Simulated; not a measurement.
# Collinear magnetic orders of NdMnAsO

A self-consistent run ends on one state, which hangs on the start. Several orders of NdMnAsO are therefore started and their energies compared.

Calculated with an electronic-structure code; PBE with U = 6 eV on Nd f; plane-wave spin-polarised DFT, collinear, default PAW files, self-consistent single point.

The experiments to compare with:

“The Electronic and Magnetic Properties of Magnetoresistant Nd1-xSrxMnAsO Oxyarsenides” (2015, arxiv:1501.02996) quotes from earlier work for NdMnAsO, tetragonal ZrCuSiAs type (powder): moment (Mn ordered moment at low temperature) 3.6 ± 0.01 μB [literature value quoted from earlier work; exact measurement temperature not stated].

For NdMnAsO, tetragonal ZrCuSiAs type (solid-state synthesised polycrystal, 1.6 K), “Nd induced Mn spin-reorientation transition in NdMnAsO” (2010, arxiv:1010.6145) gives, by neutron powder diffraction, Rietveld: moment (Nd ordered moment in ab plane) 1.94 ± 0.01 μB.

In doubt: warnings of the run leave room for a lower electronic state, so energies may not be the lowest and differences between runs may mislead; a part-filled 4f shell, where there is one, can sit in one of many states, so energies may not be the lowest and differences between runs may mislead.

**1. Starting point**

The structure is tetragonal, space group P4/nmm (No. 129). The conventional cell has a = 4.159 Å, b = 4.159 Å, c = 9.159 Å, α = 90.00°, β = 90.00°, γ = 90.00°. Nd has 4 O at 2.37 Å and 4 As at 3.44 Å nearest. Mn has 4 As at 2.66 Å and 4 Mn at 2.94 Å nearest. Nearest to As lie 4 Mn at 2.66 Å and 4 Nd at 3.44 Å. Nearest to O lie 4 Nd at 2.37 Å. Farther neighbours and most contacts between anions are not listed.

As a file:

```cif
data_structure
_symmetry_space_group_name_H-M 'P 1'
_symmetry_Int_Tables_number 1
_cell_length_a 4.1586
_cell_length_b 4.1586
_cell_length_c 9.1591
_cell_angle_alpha 90.000
_cell_angle_beta 90.000
_cell_angle_gamma 90.000
_cell_volume 158.40
loop_
_atom_site_label
_atom_site_type_symbol
_atom_site_fract_x
_atom_site_fract_y
_atom_site_fract_z
_atom_site_occupancy
Nd1 Nd 0.00000 0.50000 0.87618 1
Nd2 Nd 0.50000 0.00000 0.12382 1
Mn3 Mn 0.50000 0.50000 0.50000 1
Mn4 Mn 0.00000 0.00000 0.50000 1
As5 As 0.00000 0.50000 0.31859 1
As6 As 0.50000 0.00000 0.68141 1
O7 O 0.50000 0.50000 0.00000 1
O8 O 0.00000 0.00000 0.00000 1
```

**2. Order 1, typed as ferro ++++**

The first start has every moment pointing the same way.

The input, input.yaml:

```yaml
crystal:
  lattice:
    - [4.158591, 0.0, 0.0]
    - [0.0, 4.158591, 0.0]
    - [0.0, 0.0, 9.159146]
  atoms:
    - { symbol: Nd, position: [0.0, 0.5, 0.876176], spin: 3.0 }
    - { symbol: Nd, position: [0.5, 0.0, 0.123824], spin: 3.0 }
    - { symbol: Mn, position: [0.5, 0.5, 0.5], spin: 3.5 }
    - { symbol: Mn, position: [0.0, 0.0, 0.5], spin: 3.5 }
    - { symbol: As, position: [0.0, 0.5, 0.318588] }
    - { symbol: As, position: [0.5, 0.0, 0.681412] }
    - { symbol: O, position: [0.5, 0.5, 0.0] }
    - { symbol: O, position: [0.0, 0.0, 0.0] }
magnetization:
  spin_polarized: true
kpoints:
  mp_grid: { grid: [8, 8, 4] }
hamiltonian:
  xc: pbe
  hubbard: { sites: [{ species: Nd, l: f, u_eff: 6.0 }] }
scf:
  occupations: { method: fermi_dirac, width: 0.1 }
checkpoint:
  write: ground.run
  compress: false
  write_wavefunctions: false
  write_every: 100000
```

On the command line:

```bash
dft run input.yaml --threads 4 --pin off --max-ram 8192MiB --backend cpu --events-out ev --progress --plain --runs-dir out
```

Numbers of over 12 decimals in the logs are rounded to 6 here.

Log:

```text
Warning: where an SCF of this run starts from atoms to list the orders of its open shells and the search before its SCF finds no orbital order (open_shell_order_search_failed says so), Nd (sites 0, 1, from 0) starts with 3.13 μB on its 4f shell, in the place of the 3.00 μB that the deck gives it: an open f shell starts with all that it can hold by Hund's first rule; where the search gives an order, the given moment's sign is kept, and its size can only select the number of f electrons. To start from spheres of the given moment, type scf.initial_density.shell_occupations: []
Nd: projections on atomic orbitals take those of the free atom [Kr 4d10] 4f4 5s2 5p6 5d0 6s2, of charge +0.00 (hamiltonian.pseudopotentials.projection_atoms); the dataset's partial waves leave at most 1.1e-3 of an orbital's norm unspanned inside its sphere
Mn: projections on atomic orbitals take those of the free atom [Ne] 3s2 3p6 3d5 4s2, of charge +0.00 (hamiltonian.pseudopotentials.projection_atoms); the dataset's partial waves leave at most 9.0e-7 of an orbital's norm unspanned inside its sphere
As: projections on atomic orbitals take those of the free atom [Ar] 3d10 4s2 4p3, of charge +0.00 (hamiltonian.pseudopotentials.projection_atoms); the dataset's partial waves leave at most 1.7e-6 of an orbital's norm unspanned inside its sphere
O: projections on atomic orbitals take those of the free atom [He] 2s2 2p4, of charge +0.00 (hamiltonian.pseudopotentials.projection_atoms); the dataset's partial waves leave at most 1.9e-8 of an orbital's norm unspanned inside its sphere
Engine: dft, aarch64-unknown-linux-gnu
Pseudopotentials: kind: paw
Pseudopotential: Nd, paw, valence charge 14, recommended cutoff 420 eV (normal), Nd.paw
Pseudopotential: Mn, paw, valence charge 15, recommended cutoff 420 eV (normal), Mn.paw
Pseudopotential: As, paw, valence charge 15, recommended cutoff 420 eV (normal), As.paw
Pseudopotential: O, paw, valence charge 6, recommended cutoff 420 eV (normal), O.paw
Functional definition: PBE
  parameter kappa = 0.804
  parameter beta = 0.066725
  exchange = pbe_x(kappa = kappa, mu = beta*pi^2/3)
  correlation = pbe_c(beta = beta)
Crystal: 8 atoms, lattice volume = 158.397 Å³
Basis set: ecut = 420 eV, 3055 PW (Γ)
Bands: 73, of which v1, the nominal top of the filled ones, is band 50 counted from 1 (49 counted from 0)
Symmetry: 16 space group operations
Space group: P4/nmm (ITA 129), of the structure as read, at distance tolerance 5.4e-5 Å
Magnetic group: BNS 129.411 (UNI 1071), of the structure as read, at distance tolerance 5.4e-5 Å
k-points: 45 of 256
Non-local potential: Nd, projectors of the file, l = 0: 3, l = 1: 2, l = 2: 2, l = 3: 3
Non-local potential: Mn, projectors of the file, l = 0: 3, l = 1: 2, l = 2: 3, l = 3: 1
Non-local potential: As, projectors of the file, l = 0: 2, l = 1: 2, l = 2: 3, l = 3: 1
Non-local potential: O, projectors of the file, l = 0: 2, l = 1: 2, l = 2: 1
PAW form: soft (Blöchl's): semilocal exchange-correlation on the pseudo side does not see the compensation charge
PAW one-centre angular grid: Nd, 590 points (default); XC on 64 Gauss nodes
PAW one-centre angular grid: Mn, 590 points (default); XC on 64 Gauss nodes
PAW one-centre angular grid: As, 590 points (default); XC on 64 Gauss nodes
PAW one-centre angular grid: O, 110 points (default); XC on 64 Gauss nodes
Initial density: superposition of atomic densities (chi_scale 0.1, normalization cell, long waves kept whole (reshape's long-wave potential 1.51 eV rms))
Starting moments: Σ|m| = 7 μB on 2 of 8 sites
Initial wavefunctions: pseudopotential atomic-orbital guess
Functional: x = pbe(κ = 0.804, μ = 0.219515), c = pbe(β = 0.066725)
SCF iter   1: F=—  HF=-33351.073208 eV  |F-HF|=—  |Δ(HF+E_count)|=         —  Δρ=3.51e-1 (↑1.58e-1 ↓3.51e-1)  dr2=1.16e3  dr2_m=2.37e1  M=6.858 μB ∫|m|=7.092 μB  β_m=0.30  ethr=3.10e-3  ⟨swp⟩=6.2  Hψ=24824  notcnv=0  defer=75
preconditioner: auto → Kerker (q_TF=auto, 2.527 Å⁻¹)  [metal: Δε(μ)=0.004 eV  Ē_g=10.538 eV  σ=0.100 eV  W_gap=0.01  n_scr=38 (ndim 8)  ℏωp=22.9 eV  f_vac=0.000  D(μ)=7.36/eV (n_scr^D=56)]
spin=Collinear: Kerker preconditioning applied to the charge; magnetization (m = ρ↑ − ρ↓) channel mixes plain (no charge-response kernel on spin).
SCF iter   2: F=—  HF=-33330.386096 eV  |F-HF|=—  |Δ(HF+E_count)|=    2.07e1  Δρ=1.82e-1 (↑1.82e-1 ↓1.09e-1)  dr2=1.00e2  dr2_m=3.42e0  M=9.823 μB ∫|m|=10.083 μB  β_m=0.26  ethr=3.10e-3  ⟨swp⟩=4.3  Hψ=21121  notcnv=0  defer=1
SCF iter   3: F=—  HF=-33316.329404 eV  |F-HF|=—  |Δ(HF+E_count)|=    1.41e1  Δρ=5.24e-2 (↑5.24e-2 ↓4.91e-2)  dr2=1.69e1  dr2_m=6.09e-1  M=10.558 μB ∫|m|=11.148 μB  β_m=0.36  ethr=3.10e-3  ⟨swp⟩=4.0  Hψ=17763  notcnv=0  defer=2
SCF iter   4: F=—  HF=-33314.316328 eV  |F-HF|=—  |Δ(HF+E_count)|=    2.01e0  Δρ=2.28e-2 (↑2.28e-2 ↓1.84e-2)  dr2=1.41e1  dr2_m=2.31e-1  M=10.774 μB ∫|m|=11.675 μB  β_m=0.44  ethr=3.10e-3  ⟨swp⟩=3.3  Hψ=15168  notcnv=0  defer=3
SCF iter   5: F=—  HF=-33313.649704 eV  |F-HF|=—  |Δ(HF+E_count)|=   6.67e-1  Δρ=1.93e-2 (↑1.93e-2 ↓1.17e-2)  dr2=6.33e0  dr2_m=2.08e-1  M=11.433 μB ∫|m|=12.300 μB  β_m=0.62  ethr=3.10e-3  ⟨swp⟩=3.2  Hψ=10172  notcnv=0  defer=2
SCF iter   6: F=—  HF=-33313.210546 eV  |F-HF|=—  |Δ(HF+E_count)|=   4.39e-1  Δρ=2.08e-2 (↑2.08e-2 ↓7.26e-3)  dr2=1.64e0  dr2_m=2.44e-1  M=12.684 μB ∫|m|=13.364 μB  β_m=0.81  ethr=3.10e-3  ⟨swp⟩=4.4  Hψ=11557  notcnv=0  defer=3
SCF iter   7: F=—  HF=-33313.104144 eV  |F-HF|=—  |Δ(HF+E_count)|=   1.06e-1  Δρ=6.98e-3 (↑6.98e-3 ↓6.53e-3)  dr2=1.68e-1  dr2_m=5.33e-2  M=13.702 μB ∫|m|=14.161 μB  β_m=0.88  ethr=1.64e-3  ⟨swp⟩=4.4  Hψ=10873  notcnv=0  defer=2
SCF iter   8: F=—  HF=-33313.147760 eV  |F-HF|=—  |Δ(HF+E_count)|=   4.36e-2  Δρ=1.96e-3 (↑1.92e-3 ↓1.96e-3)  dr2=3.20e-2  dr2_m=9.50e-4  M=14.138 μB ∫|m|=14.549 μB  β_m=0.79  ethr=1.68e-4  ⟨swp⟩=4.2  Hψ=14403  notcnv=0  defer=3
SCF iter   9: F=—  HF=-33313.142370 eV  |F-HF|=—  |Δ(HF+E_count)|=   5.39e-3  Δρ=1.21e-3 (↑1.21e-3 ↓1.00e-3)  dr2=1.47e-2  dr2_m=3.91e-4  M=14.166 μB ∫|m|=14.586 μB  β_m=0.87  ethr=3.20e-5  ⟨swp⟩=2.2  Hψ=12583  notcnv=0
SCF iter  10: F=—  HF=-33313.144306 eV  |F-HF|=—  |Δ(HF+E_count)|=   1.94e-3  Δρ=1.04e-3 (↑1.04e-3 ↓5.09e-4)  dr2=5.00e-3  dr2_m=1.70e-4  M=14.142 μB ∫|m|=14.579 μB  β_m=0.83  ethr=1.47e-5  ⟨swp⟩=2.0  Hψ=11281  notcnv=0
[...]
Symmetry: 8 space group operations
k-points: 63 of 256
Initial density: handed on by an earlier stage of this run
Starting moments: Σ|m| = 7 μB on 2 of 8 sites; this step starts from the density that it was given
[...]
iteration 1: the SCF starts in the orbital order of the open f shells that the search before it chose, by its bands or by converging an SCF in each of two, with that order's moments; the next order that was found lies 0.3 meV higher
preconditioner: auto → Kerker (q_TF=auto, 2.527 Å⁻¹)  [metal: Δε(μ)=0.045 eV  Ē_g=10.336 eV  σ=0.100 eV  W_gap=0.11  n_scr=38 (ndim 8)  ℏωp=22.9 eV  f_vac=0.000  D(μ)=4.82/eV (n_scr^D=38)]
spin=Collinear: Kerker preconditioning applied to the charge; magnetization (m = ρ↑ − ρ↓) channel mixes plain (no charge-response kernel on spin).
[...]
SCF iter  18: F=—  HF=-33313.095048 eV  |F-HF|=—  |Δ(HF+E_count)|=   2.71e-1  Δρ=1.83e-2 (↑1.83e-2 ↓1.32e-2)  dr2=2.96e-1  dr2_m=3.27e-1  M=-1.068 μB ∫|m|=13.619 μB  β_m=0.16  ethr=5.00e-5  ⟨swp⟩=2.5  Hψ=18282  notcnv=0  defer=694
SCF iter  19: F=—  HF=-33313.202876 eV  |F-HF|=—  |Δ(HF+E_count)|=   1.08e-1  Δρ=5.76e-3 (↑5.76e-3 ↓4.08e-3)  dr2=1.41e-1  dr2_m=2.06e-2  M=-1.977 μB ∫|m|=14.393 μB  β_m=0.42  ethr=5.00e-5  ⟨swp⟩=2.9  Hψ=19367  notcnv=0  defer=746
SCF iter  20: F=—  HF=-33313.179187 eV  |F-HF|=—  |Δ(HF+E_count)|=   2.37e-2  Δρ=6.78e-3 (↑6.78e-3 ↓4.80e-3)  dr2=4.68e-2  dr2_m=4.51e-2  M=-1.806 μB ∫|m|=14.230 μB  β_m=0.51  ethr=5.00e-5  ⟨swp⟩=2.0  Hψ=15473  notcnv=0  defer=749
SCF iter  21: F=—  HF=-33313.028542 eV  |F-HF|=—  |Δ(HF+E_count)|=         —  Δρ=2.42e-2 (↑1.45e-2 ↓2.42e-2)  dr2=2.52e-1  dr2_m=5.20e-1  M=-2.848 μB ∫|m|=15.125 μB  ethr=4.68e-5  ⟨swp⟩=2.9  Hψ=19342  notcnv=0  defer=754
Mixer restart at iter 21: flushing history
SCF iter  22: F=—  HF=-33313.199821 eV  |F-HF|=—  |Δ(HF+E_count)|=         —  Δρ=1.53e-5 (↑1.53e-5 ↓8.17e-6)  dr2=1.30e-6  dr2_m=5.21e-8  M=14.103 μB ∫|m|=14.540 μB  β_m=0.55  ethr=7.03e-9  ⟨swp⟩=4.8  Hψ=17390  notcnv=0
SCF iter  23: F=—  HF=-33313.199821 eV  |F-HF|=—  |Δ(HF+E_count)|=   1.02e-7  Δρ=9.94e-6 (↑5.95e-6 ↓9.94e-6)  dr2=4.92e-7  dr2_m=2.50e-8  M=14.102 μB ∫|m|=14.540 μB  β_m=0.60  ethr=1.30e-9  ⟨swp⟩=2.0  Hψ=15463  notcnv=0  defer=1
SCF iter  24: F=—  HF=-33313.199821 eV  |F-HF|=—  |Δ(HF+E_count)|=   5.82e-9  Δρ=8.08e-6 (↑8.08e-6 ↓3.89e-6)  dr2=3.62e-7  dr2_m=1.48e-8  M=14.102 μB ∫|m|=14.540 μB  β_m=0.69  ethr=4.92e-10  ⟨swp⟩=2.0  Hψ=15111  notcnv=0  defer=1
SCF iter  25: F=—  HF=-33313.199821 eV  |F-HF|=—  |Δ(HF+E_count)|=   3.62e-9  Δρ=5.24e-6 (↑2.29e-6 ↓5.24e-6)  dr2=1.72e-7  dr2_m=6.77e-9  M=14.102 μB ∫|m|=14.540 μB  β_m=0.62  ethr=3.62e-10  ⟨swp⟩=2.5  Hψ=13555  notcnv=0  defer=1
SCF iter  26: F=-33313.199820 eV  HF=-33313.199821 eV  |F-HF|=5.68e-8  |Δ(HF+E_count)|=   6.61e-9  Δρ=2.29e-6 (↑1.47e-6 ↓2.29e-6)  dr2=6.89e-8  dr2_m=1.08e-9  M=14.102 μB ∫|m|=14.540 μB  ethr=1.00e-10  ⟨swp⟩=5.3  Hψ=23021  notcnv=0
SCF 1 converged in 26 iterations: F = -33313.199820 eV  dr2 = 6.89e-8
  greatest PAW one-centre occupation: 1.002 electrons in one spin orbital (limit 2), on the Mn atom at site 3 (counted from 0), in its partial waves of l = 1
WARN: an SCF from ferrimagnetic starting moments (3.00, 3.00, -3.80, 3.80, 0.00, 0.00, 0.00, 0.00 Bohr magnetons, atom by atom) was not made, by what the run has read of turns of its moments that order reads lower: the deck asks for what bars it, or types moments that do (magnetization.spin_polarized, in the input reference, names some of the keys), or the run goes by scf.lower_state_search: light, the default, which as a rule tries one only behind a close that has lost an order of both signs, or on which an open d or half-filled 4f shell of a PAW file has lost a moment that was set nearer to Hund's than to what is left; [rest of the remark cut]
SCF converged after 38 iterations (12 of them in the search for the orbital order of the open f shells)
Magnetization: 14.1020 μB (57.0510 up, 42.9490 down)
Absolute magnetization: 14.5432 μB (∫|ρ↑−ρ↓|, with the PAW one-centre terms)
Spin contamination: 0.2437 ħ² per cell (⟨S²⟩ above its minimum at these occupations)
Per-site moments (μB) at R_I (Å): [(2.894782, 0.976998), (2.894782, 0.976998), (3.748218, 1.097925), (3.748218, 1.097925), (-0.045509, 1.097925), (-0.045509, 1.097925), (-0.020403, 0.976998), (-0.020403, 0.976998)]
Free energy (F): -33313.199820 eV
Harris-Foulkes:  -33313.199821 eV  (|F-HF|=5.68e-8)
Internal energy: -33313.047282 eV  (E = F + TS)
E sigma→0 (E₀):  -33313.123551 eV
Entropy (-TS):   -0.152538 eV (-19.067 meV/atom)
Fermi energy:    11.356259 eV
--- Per-component energies (eV) ---
  E_band       = -1079.665027
  E_kinetic    = 1881.217484
  E_local      = -10670.137546  (includes V_loc(G=0)·N_el)
  E_nonlocal   = -669.601950
  E_hartree    = 4891.004021
  E_xc         = -983.731139
  E_vxc        = -1123.818602  (∫ρ·V_xc dr)
  E_hubbard    = 0.967056  (on-site DFT+U / exact-exchange correction)
  E_vhub       = -16.791746  (the Hubbard potential's part of the band-sum identity)
  E_paw        = -18192.890288  (= ΣΔE_a)
  E_vpaw       = -262.531018  (= ΣTr[D̂ρ^β])
  E_aug_tail   = 0.004893  (compensation charges beyond the density's cutoff)
  E_ewald      = -9569.879813
  E_smearing   = -0.152538  (= −TS)
  E_closure    = 0.000000  (closes the sum)
  Σ components = -33313.199820   (vs F -33313.199820, Δ=0.00e0)
--- Band table (eV; the first three rows and the last of 126) ---
  k-point 0 ↑: bands = [... 46 lower, 8.5409, 8.8890, 8.8937, 9.0097, 9.1830, 9.7017, 10.3029, 10.3077, ... 19 higher]
  k-point 1 ↑: bands = [... 46 lower, 8.4804, 8.9224, 8.9247, 9.0239, 9.3037, 9.7017, 10.3029, 10.3312, ... 19 higher]
  k-point 2 ↑: bands = [... 46 lower, 8.4234, 8.9491, 8.9494, 9.0383, 9.4712, 9.7016, 10.3029, 10.3548, ... 19 higher]
  k-point 62 ↓: bands = [... 46 lower, 12.7264, 12.7267, 12.9434, 12.9464, 13.7638, 13.7648, 14.1997, 14.2390, ... 19 higher]
Occupation matrices written to <dir>
```

The job ended after 2.7 min (4 threads of Arm Neoverse V1, shared host; peak memory 1.9 GiB).

Reading the cycles: dr2 is the Hartree energy of the density residual (eV), the measure of convergence; HF is the Harris–Foulkes estimate of the energy, which meets the free energy F at convergence.

Site moment by atom:

```
atom  site moment (μB)
 Nd1              2.89
 Nd2              2.89
 Mn3              3.75
 Mn4              3.75
 As5             -0.05
 As6             -0.05
  O7             -0.02
  O8             -0.02
```

The run ends ferromagnetic, with moments up to 3.75 μB.

(Part 1 of 3 ends here.)

[Logs and program files are shortened in this print: banners, set-up blocks, solver, clock and traceback lines can be left out without a mark of their own.]

[Logs are printed without paths, hosts, clocks, repeated set-up lines and the standing remarks that a program may print on its own settings, such as how far it seeks lower states.]

[Hosts, paths, dates, database ids (printed as entryN), source tags and the programs' standing remarks are cut or masked in the printed files.]

[Where a cell is said to come from a database of computed structures, the database is the Materials Project.]
